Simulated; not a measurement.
# Charge state +1 of Au_Al in AlN (F-43m)

Aim: the structure, spin and electronic states of Au_Al in AlN (F-43m) with charge +1. The model is a cell of 54 host atoms with 1 Al taken out and 1 Au put in.

Calculated with an electronic-structure code; plane-wave PAW DFT, r2SCAN; relaxation and single points of a defect supercell at fixed charge in a uniform background.

### 1. The structure

The cell holds 54 atoms: 26 Al, 27 N and 1 Au. Its edges and angles: a = 9.269 Å, b = 9.269 Å, c = 9.269 Å, α = 60.0°, β = 60.0°, γ = 60.0°. It derives from AlN (space group F-43m). Nearest the centre at fractional (0.333, 0.667, 0.667): Au35 at 0.00 Å, N34 at 1.89 Å, N30 at 1.89 Å, N18 at 1.89 Å, N36 at 1.89 Å, Al23 at 3.09 Å, Al31 at 3.09 Å, Al5 at 3.09 Å. The cell carries charge +1.

Coordinates:

```xyz
54
Lattice="0.0000 6.5542 6.5542 6.5542 0.0000 6.5542 6.5542 6.5542 0.0000" Properties=species:S:1:pos:R:3 pbc="T T T"
Al    0.0000    0.0000    0.0000
N     1.0924    1.0924    1.0924
Al    2.1847    2.1847    0.0000
N     3.2771    3.2771    1.0924
Al    4.3695    4.3695    0.0000
N     5.4618    5.4618    1.0924
Al    2.1847    0.0000    2.1847
N     3.2771    1.0924    3.2771
Al    4.3695    2.1847    2.1847
N     5.4618    3.2771    3.2771
Al    6.5542    4.3695    2.1847
N     7.6466    5.4618    3.2771
Al    4.3695    0.0000    4.3695
N     5.4618    1.0924    5.4618
Al    6.5542    2.1847    4.3695
N     7.6466    3.2771    5.4618
Al    8.7389    4.3695    4.3695
N     9.8313    5.4618    5.4618
Al    0.0000    2.1847    2.1847
N     1.0924    3.2771    3.2771
Al    2.1847    4.3695    2.1847
N     3.2771    5.4618    3.2771
Al    4.3695    6.5542    2.1847
N     5.4618    7.6466    3.2771
Al    2.1847    2.1847    4.3695
N     3.2771    3.2771    5.4618
Al    4.3695    4.3695    4.3695
N     5.4618    5.4618    5.4618
Al    6.5542    6.5542    4.3695
N     7.6466    7.6466    5.4618
Al    4.3695    2.1847    6.5542
N     5.4618    3.2771    7.6466
Al    6.5542    4.3695    6.5542
N     7.6466    5.4618    7.6466
Au    8.7389    6.5542    6.5542
N     9.8313    7.6466    7.6466
Al    0.0000    4.3695    4.3695
N     1.0924    5.4618    5.4618
Al    2.1847    6.5542    4.3695
N     3.2771    7.6466    5.4618
Al    4.3695    8.7389    4.3695
N     5.4618    9.8313    5.4618
Al    2.1847    4.3695    6.5542
N     3.2771    5.4618    7.6466
Al    4.3695    6.5542    6.5542
N     5.4618    7.6466    7.6466
Al    6.5542    8.7389    6.5542
N     7.6466    9.8313    7.6466
Al    4.3695    4.3695    8.7389
N     5.4618    5.4618    9.8313
Al    6.5542    6.5542    8.7389
N     7.6466    7.6466    9.8313
Al    8.7389    8.7389    8.7389
N     9.8313    9.8313    9.8313
```

Known beforehand: the electronic dielectric constant, 4.64, and the static one, 8.51, computed on the host (DFPT, PBEsol, on the r2SCAN cell), and a cell off the functional's own equilibrium shifts the ionic part.

The cell's shortest repeat is 9.3 Å.

The total moment is held at 3 μB.

### 2. Relaxing the atoms, r2SCAN

Random displacements of about 0.05 Å break the site symmetry at the start, so that the relaxation can reach a distorted minimum if there is one. Forces are taken at one point at (¼, ¼, ¼). The cell holds 1 electron fewer than the neutral one, with a uniform background that keeps it neutral on the whole. The moment is locked at 3 μB to get this spin state; other moments, where tried, are runs of their own.

File qp1_M3.relax/input.yaml:

```yaml
crystal:
  lattice:
    - [0.0, 6.55418986, 6.55418986]
    - [6.55418986, 0.0, 6.55418986]
    - [6.55418986, 6.55418986, 0.0]
  atoms:
    - { symbol: Al, position: [0.0, 0.0, 0.0] }
    - { symbol: "N", position: [0.08333333, 0.08333333, 0.08333333] }
    - { symbol: Al, position: [0.0, 0.0, 0.33333333] }
    - { symbol: "N", position: [0.08333333, 0.08333333, 0.41666667] }
    - { symbol: Al, position: [0.0, 0.0, 0.66666667] }
    - { symbol: "N", position: [0.08333333, 0.08333333, 0.75] }
    - { symbol: Al, position: [0.0, 0.33333333, 0.0] }
    - { symbol: "N", position: [0.08333333, 0.41666667, 0.08333333] }
    - { symbol: Al, position: [0.0, 0.33333333, 0.33333333] }
    - { symbol: "N", position: [0.08333333, 0.41666667, 0.41666667] }
    - { symbol: Al, position: [0.0, 0.33333333, 0.66666667] }
    - { symbol: "N", position: [0.08333333, 0.41666667, 0.75] }
    - { symbol: Al, position: [0.0, 0.66666667, 0.0] }
    - { symbol: "N", position: [0.08333333, 0.75, 0.08333333] }
    - { symbol: Al, position: [0.0, 0.66666667, 0.33333333] }
    - { symbol: "N", position: [0.08333333, 0.75, 0.41666667] }
    - { symbol: Al, position: [0.0, 0.66666667, 0.66666667] }
    - { symbol: "N", position: [0.08333333, 0.75, 0.75] }
    - { symbol: Al, position: [0.33333333, 0.0, 0.0] }
    - { symbol: "N", position: [0.41666667, 0.08333333, 0.08333333] }
    - { symbol: Al, position: [0.33333333, 0.0, 0.33333333] }
    - { symbol: "N", position: [0.41666667, 0.08333333, 0.41666667] }
    - { symbol: Al, position: [0.33333333, 0.0, 0.66666667] }
    - { symbol: "N", position: [0.41666667, 0.08333333, 0.75] }
    - { symbol: Al, position: [0.33333333, 0.33333333, 0.0] }
    - { symbol: "N", position: [0.41666667, 0.41666667, 0.08333333] }
    - { symbol: Al, position: [0.33333333, 0.33333333, 0.33333333] }
    - { symbol: "N", position: [0.41666667, 0.41666667, 0.41666667] }
    - { symbol: Al, position: [0.33333333, 0.33333333, 0.66666667] }
    - { symbol: "N", position: [0.41666667, 0.41666667, 0.75] }
    - { symbol: Al, position: [0.33333333, 0.66666667, 0.0] }
    - { symbol: "N", position: [0.41666667, 0.75, 0.08333333] }
    - { symbol: Al, position: [0.33333333, 0.66666667, 0.33333333] }
    - { symbol: "N", position: [0.41666667, 0.75, 0.41666667] }
    - { symbol: Au, position: [0.33333333, 0.66666667, 0.66666667] }
    - { symbol: "N", position: [0.41666667, 0.75, 0.75] }
    - { symbol: Al, position: [0.66666667, 0.0, 0.0] }
    - { symbol: "N", position: [0.75, 0.08333333, 0.08333333] }
    - { symbol: Al, position: [0.66666667, 0.0, 0.33333333] }
    - { symbol: "N", position: [0.75, 0.08333333, 0.41666667] }
    - { symbol: Al, position: [0.66666667, 0.0, 0.66666667] }
    - { symbol: "N", position: [0.75, 0.08333333, 0.75] }
    - { symbol: Al, position: [0.66666667, 0.33333333, 0.0] }
    - { symbol: "N", position: [0.75, 0.41666667, 0.08333333] }
    - { symbol: Al, position: [0.66666667, 0.33333333, 0.33333333] }
    - { symbol: "N", position: [0.75, 0.41666667, 0.41666667] }
    - { symbol: Al, position: [0.66666667, 0.33333333, 0.66666667] }
    - { symbol: "N", position: [0.75, 0.41666667, 0.75] }
    - { symbol: Al, position: [0.66666667, 0.66666667, 0.0] }
    - { symbol: "N", position: [0.75, 0.75, 0.08333333] }
    - { symbol: Al, position: [0.66666667, 0.66666667, 0.33333333] }
    - { symbol: "N", position: [0.75, 0.75, 0.41666667] }
    - { symbol: Al, position: [0.66666667, 0.66666667, 0.66666667] }
    - { symbol: "N", position: [0.75, 0.75, 0.75] }
  host:
    repeats: [3, 3, 3]
    atoms:
      - { symbol: Al, position: [0.0, 0.0, 0.0] }
      - { symbol: "N", position: [0.25, 0.25, 0.25] }
total_charge: 1
basis:
  ecutwfc: 500
  xc_grid: 2
hamiltonian:
  xc: r2scan
  pseudopotentials: { kind: paw, paw: { folder: soft_1 } }
kpoints:
  mp_grid: { grid: [1, 1, 1], shift: [0.25, 0.25, 0.25] }
magnetization:
  spin_polarized: true
  initial_magnetization: 3
  spin_locking: { lock_magnetization: hard }
scf:
  occupations: { method: fixed }
  max_iter: 100
output:
  forces: true
  charged_corrections:
    epsilon: 4.64
    static_epsilon: 8.51
    defect_position: [0.333333, 0.666667, 0.666667]
relax:
  f_tol: 0.02
  max_steps: 80
  random_displacement: { amplitude: 0.05, seed: 4256 }
checkpoint:
  write: "../qp1_M3.relax.run"
  compress: false
  write_wavefunctions: true
  write_every: 100000
```

Command:

```sh
$ dft run input.yaml --threads 4 --pin off --max-ram 7536MiB --backend cpu --events-out ev --progress --plain --runs-dir out
```

Numbers of over 12 decimals in the logs are rounded to 6 here.

The program printed:

```text
[... repeated set-up lines and file paths are left out, and long positions are rounded to six places ...]
Warning: This run holds its total moment fixed (magnetization.spin_locking.lock_magnetization: hard) and mixes its density by anderson or broyden (scf.mixing.algorithm, typed or taken by auto). [...]
Engine: dft, aarch64-unknown-linux-gnu
Pseudopotentials: kind: paw
Pseudopotential: Al, paw, valence charge 3, recommended cutoff 500 eV (meta_gga), soft_1/Al.paw
Pseudopotential: N, paw, valence charge 5, recommended cutoff 500 eV (meta_gga), soft_1/N.paw
Pseudopotential: Au, paw, valence charge 19, recommended cutoff 500 eV (meta_gga), soft_1/Au.paw
Functional definition: r2SCAN
  parameter k0 = 0.174
  parameter k1 = 0.065
  parameter a1 = 4.9479
  exchange = r2scan_x(k0 = k0, k1 = k1, a1 = a1)
  correlation = r2scan_c
Crystal: 54 atoms, lattice volume = 563.102 Å³
Basis set: ecut = 500 eV, 14331 PW (Γ), exchange–correlation on 144×144×144 points (8 copies of the dense FFT grid, shifted against one another)
Bands: 171, of which v1, the nominal top of the filled ones, is band 116 counted from 1 (115 counted from 0)
Symmetry: 1 space group operations
k-points: 1
Non-local potential: Al, projectors of the file, l = 0: 2, l = 1: 2, l = 2: 1
Non-local potential: N, projectors of the file, l = 0: 2, l = 1: 2, l = 2: 1
Non-local potential: Au, projectors of the file, l = 0: 3, l = 1: 2, l = 2: 2, l = 3: 1
PAW form: soft (Blöchl's): semilocal exchange-correlation on the pseudo side does not see the compensation charge
PAW frozen core: Al, regenerated for the run's functional (the file was generated under x = pbe(κ = 0.804, μ = 0.219515), c = pbe(β = 0.066725))
PAW frozen core: N, regenerated for the run's functional (the file was generated under x = pbe(κ = 0.804, μ = 0.219515), c = pbe(β = 0.066725))
PAW frozen core: Au, regenerated for the run's functional (the file was generated under x = pbe(κ = 0.804, μ = 0.219515), c = pbe(β = 0.066725))
PAW one-centre angular grid: Al, 302 points (default); XC on 160 Gauss nodes
PAW one-centre angular grid: N, 302 points (default); XC on 160 Gauss nodes
PAW one-centre angular grid: Au, 590 points (default); XC on 160 Gauss nodes
Initial density: superposition of atomic densities (chi_scale 0.1, normalization cell, long waves kept (reshape's long-wave potential 0.04 eV rms))
Starting moments: Σ|m| = 3 μB on 54 of 54 sites
Initial wavefunctions: pseudopotential atomic-orbital guess
Functional: x = r2scan, c = r2scan; τ floored in thin density (d = 2e-4 eV/Å³)
SCF iter   1: F=—  HF=-37719.730657 eV  |F-HF|=—  |Δ(HF+E_count)|=         —  Δρ=7.74e-2 (↑6.95e-2 ↓7.74e-2)  dr2=1.50e2  dr2_τ=4.12e0  dr2_m=1.25e0  M=3.000 μB ∫|m|=3.023 μB  β_m=1.20  ethr=3.10e-3  ⟨swp⟩=5.0  Hψ=1102  notcnv=0  defer=100
preconditioner: auto → Resta (q_TF=auto, 2.352 Å⁻¹)  ε∞=3.4  [insulator: Δε(μ)=1.640 eV  Ē_g=15.106 eV  n_scr=136 (ndim 8)  ℏωp=23.4 eV  f_vac=0.000  ε∞_Penn≈3.4]
spin=Collinear: Resta preconditioning applied to the charge; magnetization (m = ρ↑ − ρ↓) channel mixes plain (no charge-response kernel on spin).
SCF iter   2: F=—  HF=-37690.589627 eV  |F-HF|=—  |Δ(HF+E_count)|=    2.91e1  Δρ=3.79e-2 (↑3.79e-2 ↓3.57e-2)  dr2=3.78e1  dr2_τ=3.85e-1  dr2_m=1.41e-1  M=3.000 μB ∫|m|=3.074 μB  β_m=1.20  ethr=3.10e-3  ⟨swp⟩=3.0  Hψ=602  notcnv=0  defer=104  κ⁻¹=1.0e0(r=1)
SCF iter   3: F=—  HF=-37686.362989 eV  |F-HF|=—  |Δ(HF+E_count)|=    4.23e0  Δρ=1.91e-2 (↑1.91e-2 ↓1.89e-2)  dr2=5.53e0  dr2_τ=5.37e-2  dr2_m=1.47e-2  M=3.000 μB ∫|m|=3.095 μB  β_m=1.20  ethr=3.10e-3  ⟨swp⟩=3.0  Hψ=587  notcnv=0  defer=105  κ⁻¹=7.2e-2(r=2)
SCF iter   4: F=—  HF=-37686.757666 eV  |F-HF|=—  |Δ(HF+E_count)|=   3.95e-1  Δρ=1.25e-2 (↑1.25e-2 ↓1.24e-2)  dr2=1.91e0  dr2_τ=2.75e-2  dr2_m=4.63e-3  M=3.000 μB ∫|m|=3.131 μB  β_m=1.20  ethr=2.40e-3  ⟨swp⟩=2.0  Hψ=362  notcnv=0  defer=105  κ⁻¹=1.1e-2(r=3)
SCF iter   5: F=—  HF=-37686.987728 eV  |F-HF|=—  |Δ(HF+E_count)|=   2.30e-1  Δρ=4.85e-3 (↑4.82e-3 ↓4.85e-3)  dr2=3.04e-1  dr2_τ=4.26e-3  dr2_m=6.37e-4  M=3.000 μB ∫|m|=3.126 μB  β_m=1.20  ethr=8.25e-4  ⟨swp⟩=2.0  Hψ=416  notcnv=0  defer=106  κ⁻¹=1.3e-3(r=4)
SCF iter   6: F=—  HF=-37687.000784 eV  |F-HF|=—  |Δ(HF+E_count)|=   1.31e-2  Δρ=1.50e-3 (↑1.42e-3 ↓1.50e-3)  dr2=2.56e-2  dr2_τ=1.00e-3  dr2_m=2.14e-3  M=3.000 μB ∫|m|=3.115 μB  β_m=1.20  ethr=1.32e-4  ⟨swp⟩=2.5  Hψ=416  notcnv=0  defer=107  κ⁻¹=5.9e-4(r=5)
SCF iter   7: F=—  HF=-37687.009615 eV  |F-HF|=—  |Δ(HF+E_count)|=   8.83e-3  Δρ=7.09e-4 (↑6.92e-4 ↓7.09e-4)  dr2=6.12e-3  dr2_τ=1.14e-4  dr2_m=7.94e-5  M=3.000 μB ∫|m|=3.117 μB  β_m=1.20  ethr=1.11e-5  ⟨swp⟩=2.0  Hψ=362  notcnv=0  defer=107  κ⁻¹=6.1e-5(r=6)
SCF iter   8: F=—  HF=-37687.010509 eV  |F-HF|=—  |Δ(HF+E_count)|=   8.94e-4  Δρ=4.48e-4 (↑4.47e-4 ↓4.48e-4)  dr2=2.22e-3  dr2_τ=4.37e-5  dr2_m=7.84e-6  M=3.000 μB ∫|m|=3.120 μB  β_m=1.20  ethr=2.65e-6  ⟨swp⟩=2.0  Hψ=359  notcnv=0  defer=107  κ⁻¹=1.1e-5(r=7)
SCF iter   9: F=—  HF=-37687.011181 eV  |F-HF|=—  |Δ(HF+E_count)|=   6.73e-4  Δρ=1.21e-4 (↑9.85e-5 ↓1.21e-4)  dr2=1.92e-4  dr2_τ=2.46e-6  dr2_m=4.87e-6  M=3.000 μB ∫|m|=3.120 μB  β_m=1.20  ethr=9.60e-7  ⟨swp⟩=2.0  Hψ=477  notcnv=0  defer=107  κ⁻¹=6.8e-7(r=8)
[...]
relax step   6: F+E_penalty+E_count = -37690.56440842 eV  Δ(F+E_penalty+E_count) = -3.301e-4 eV  max|allowed force component| = 1.750e-2 eV/Å  Δτ_max = 0.0026 Å  (7 SCF iters, accepted)
NSCF: frozen V_eff on 1 k-points
the band table was solved once a step of the walk had ended and its energy, with any forces and stress, was formed, with the checks that follow a solve (1937 applications of the Hamiltonian). They found nothing against the state; [...]
iter 1 solved again at ethr=1.16e-11 eV; its pass at ethr=3.10e-3 eV (dr2=2.67e-8 eV) is discarded
SCF iter   1: F=—  HF=-37690.564408 eV  |F-HF|=—  |Δ(HF+E_count)|=         —  Δρ=1.29e-6 (↑1.29e-6 ↓1.25e-6)  dr2=2.67e-8  dr2_τ=3.47e-10  dr2_m=6.05e-10  M=3.000 μB ∫|m|=3.146 μB  β_m=1.20  ethr=1.16e-11  ⟨swp⟩=1.0  Hψ=952  notcnv=0
SCF iter   2: F=-37690.564408 eV  HF=-37690.564408 eV  |F-HF|=1.85e-9  |Δ(HF+E_count)|=   3.11e-9  Δρ=8.83e-7 (↑8.72e-7 ↓8.83e-7)  dr2=1.38e-8  dr2_τ=1.26e-10  dr2_m=2.25e-11  M=3.000 μB ∫|m|=3.146 μB  ethr=1.16e-11  ⟨swp⟩=2.0  Hψ=581  notcnv=0
SCF 7 converged in 2 iterations: F = -37690.564408 eV  dr2 = 1.38e-8
NSCF: frozen V_eff on 1 k-points
the band table was solved once a step of the walk had ended and its energy, with any forces and stress, was formed, with the checks that follow a solve (1321 applications of the Hamiltonian). They found nothing against the state; [...]
SCF converged after 2 iterations
Stability not checked: this state was not tested for a lower state beside it, because the mixer in use, unlike msr1, does not test its closes by its own steps (another_mixer; see scf.mixing.algorithm and scf.lower_state_search)
Magnetization: 3.0000 μB (117.0000 up, 114.0000 down)
Absolute magnetization: 3.1502 μB (∫|ρ↑−ρ↓|, with the PAW one-centre terms)
Spin contamination: 0.0157 ħ² per cell (⟨S²⟩ above its minimum at these occupations)
Per-site moments (μB) at R_I (Å): [(6.210631554981682e-5, 0.778835), (-2.7480247146249214e-5, 0.777652), (6.775192839909113e-5, 0.778731), [... 51 left out ...]
Free energy (F): -37690.564408 eV
Harris-Foulkes:  -37690.564408 eV  (|F-HF|=1.85e-9)
Internal energy: -37690.564408 eV  (E = F + TS)
E sigma→0 (E₀):  -37690.564408 eV
Fermi energy:    7.613382 (↑ 7.613382, ↓ 7.072276) eV
--- Per-component energies (eV) ---
  E_band       = -86.797211
  E_kinetic    = 4804.993207
  E_local      = -9225.789436  (includes V_loc(G=0)·N_el)
  E_nonlocal   = 1268.229842
  E_hartree    = 3686.986859
  E_xc         = -2758.801769
  E_vxc        = -3425.219846  (∫ρ·V_xc dr)
  E_paw        = -25614.241764  (= ΣΔE_a)
  E_vpaw       = -1070.500640  (= ΣTr[D̂ρ^β])
  E_aug_tail   = -0.000328  (compensation charges beyond the density's cutoff)
  E_vtau       = 187.514645  (kinetic-family band-sum trace: ∫τ·v_τ [+ j·A + Jᵃ·Aᵃ] dr)
  E_ewald      = -9849.403511
  E_core_change = -2.537508  (= ΣΔE_core)
  E_smearing   = -0.000000  (= −TS)
  E_closure    = 0.000000  (closes the sum)
  E_deformation_potential = 17.517310  (in the stress; not in F)
  Σ components = -37690.564408   (vs F -37690.564408, Δ=0.00e0)
--- Forces (eV/Å), atoms counted from 1 ---
  atom   1  Al    -0.00152628     0.00130086     0.00248593
  atom   2  N     -0.00094325    -0.00056075    -0.00036343
  [... 2 atoms left out ...]
  atom   5  Al     0.00386800     0.00453914     0.00211368
  [... 7 atoms left out ...]
  atom  13  Al     0.00156370     0.00101639     0.00114648
  [... 4 atoms left out ...]
  atom  18  N     -0.00022131     0.00588827     0.00624215
  [... 4 atoms left out ...]
  atom  23  Al    -0.00071715     0.00036239    -0.00397367
  [... 6 atoms left out ...]
  atom  30  N      0.00506365    -0.00073442     0.00522141
  atom  31  Al    -0.00064112    -0.00615077    -0.00036278
  [... 2 atoms left out ...]
  atom  34  N      0.00494933     0.00194713     0.00171988
  atom  35  Au    -0.00635977    -0.00756250    -0.01792029
  atom  36  N      0.00636049     0.00666124     0.00609540
  [... 16 atoms left out ...]
  atom  53  Al     0.00330490    -0.00306319    -0.00275613
  [... 1 atom left out ...]
  max |Σ_I F_I| component: 2.28e-2 eV/Å
--- Charged-cell corrections in eV (Makov–Payne, q = +1.000 e, ε = 8.510) ---
  F (periodic)     = -37690.564408  (uncorrected; the corrections below are reported, never added to it)
  E_corr1          = +0.295917  (monopole, q²α_M/2εL)
  F Makov-Payne    = -37690.268492  (F + E_corr1; no measured alignment; for a localised charge, not one spread in a band: unchecked)
  no potential alignment in this run, which stands beside a crystal: run the host's input off dft write-host-input, and read the two finished runs by dft place-levels (neither reads a slab, a wire or a sheet, whose cell leaves a vacuum)
--- Band table (eV) ---
  k-point 0 ↑: bands = ["-100.4781", "-51.2828", "-51.2719", "-51.2700", [... 163 left out ...] "18.5724", "18.6142", "19.1262", "19.3205"]
  k-point 0 ↓: bands = ["-100.0027", "-50.7197", "-50.7190", "-50.7188", [... 163 left out ...] "18.6660", "18.6882", "19.1665", "19.3383"]
--- Relaxed structure (6 steps of the walk, 6 accepted, 0 SCFs on fresh bases) ---
  F+E_penalty+E_count = -37690.56440842 eV   max|allowed force component| = 1.750e-2 eV/Å
  atoms:
    - { symbol: Al, position: [0.000107, 0.000693, -0.000131] }
    - { symbol: N, position: [0.084119, 0.083861, 0.083047] }
    [... 2 atoms left out ...]
    - { symbol: Al, position: [-0.002073, 0.007649, 0.663886] }
    [... 7 atoms left out ...]
    - { symbol: Al, position: [-0.002046, 0.664709, 0.006819] }
    [... 4 atoms left out ...]
    - { symbol: N, position: [0.052928, 0.760953, 0.760131] }
    [... 4 atoms left out ...]
    - { symbol: Al, position: [0.331870, 0.006829, 0.664154] }
    [... 6 atoms left out ...]
    - { symbol: N, position: [0.427827, 0.386064, 0.760135] }
    - { symbol: Al, position: [0.331890, 0.664980, 0.005974] }
    [... 2 atoms left out ...]
    - { symbol: N, position: [0.427903, 0.761020, 0.385070] }
    - { symbol: Au, position: [0.333266, 0.666391, 0.665217] }
    - { symbol: N, position: [0.426849, 0.759966, 0.759119] }
    [... 16 atoms left out ...]
    - { symbol: Al, position: [0.673715, 0.664977, 0.664147] }
    [... 1 atom left out ...]
```

Run time: 1.8 min. Hardware: 4 threads of Arm Neoverse V2, shared host; peak memory 1.9 GiB; 7 min of CPU time.

Step by step:

```
step  energy less that of the first step (eV)  largest force component (eV/Å)
   1                                   0.0000                          3.4118
   2                                  -2.8277                          1.3462
   3                                  -3.5457                          0.1294
   4                                  -3.5475                          0.1458
   5                                  -3.5528                          0.0384
   6                                  -3.5532                          0.0175
```

The atoms that moved most (Å, from the sites as typed, ahead of the random displacement, the mean shift of all atoms taken out):

```
atom      dx      dy      dz  length
 N34  -0.134  -0.134   0.139   0.236
 N18   0.139  -0.134  -0.134   0.235
 N30  -0.134   0.139  -0.134   0.235
 N36   0.125   0.126   0.125   0.217
Al33  -0.036  -0.036  -0.025   0.057
Al17  -0.025  -0.036  -0.036   0.057
Al29  -0.036  -0.025  -0.036   0.057
Al21   0.031  -0.033   0.032   0.055
```

The largest force component ends at 0.0175 eV/Å, within the tolerance of 0.02 eV/Å. The energy fell by 3.55 eV, counted from the randomly displaced start.

Neighbours of Au35 at the end:

```
atom  distance (Å)
 N34         2.120
 N30         2.122
 N18         2.122
 N36         2.127
Al33         3.126
Al29         3.127
Al17         3.127
Al51         3.135
Al21         3.135
Al47         3.136
 Al5         3.136
Al25         3.137
Al13         3.137
Al53         3.144
Al23         3.144
Al31         3.146
```

(Continued in part 2 of 2.)

[Logs are printed without paths, hosts, clocks, repeated set-up lines and the standing remarks that a program may print on its own settings, such as how far it seeks lower states.]

[Hosts, paths, dates, database ids (printed as entryN), source tags and the programs' standing remarks are cut or masked in the printed files.]

[A defect's name tells the site on which it was built; relaxed atoms can leave that site.]

[For some hosts the program warned that the k-mesh of the response run may be too coarse for force constants and the static dielectric constant; such warnings are not shown here.]
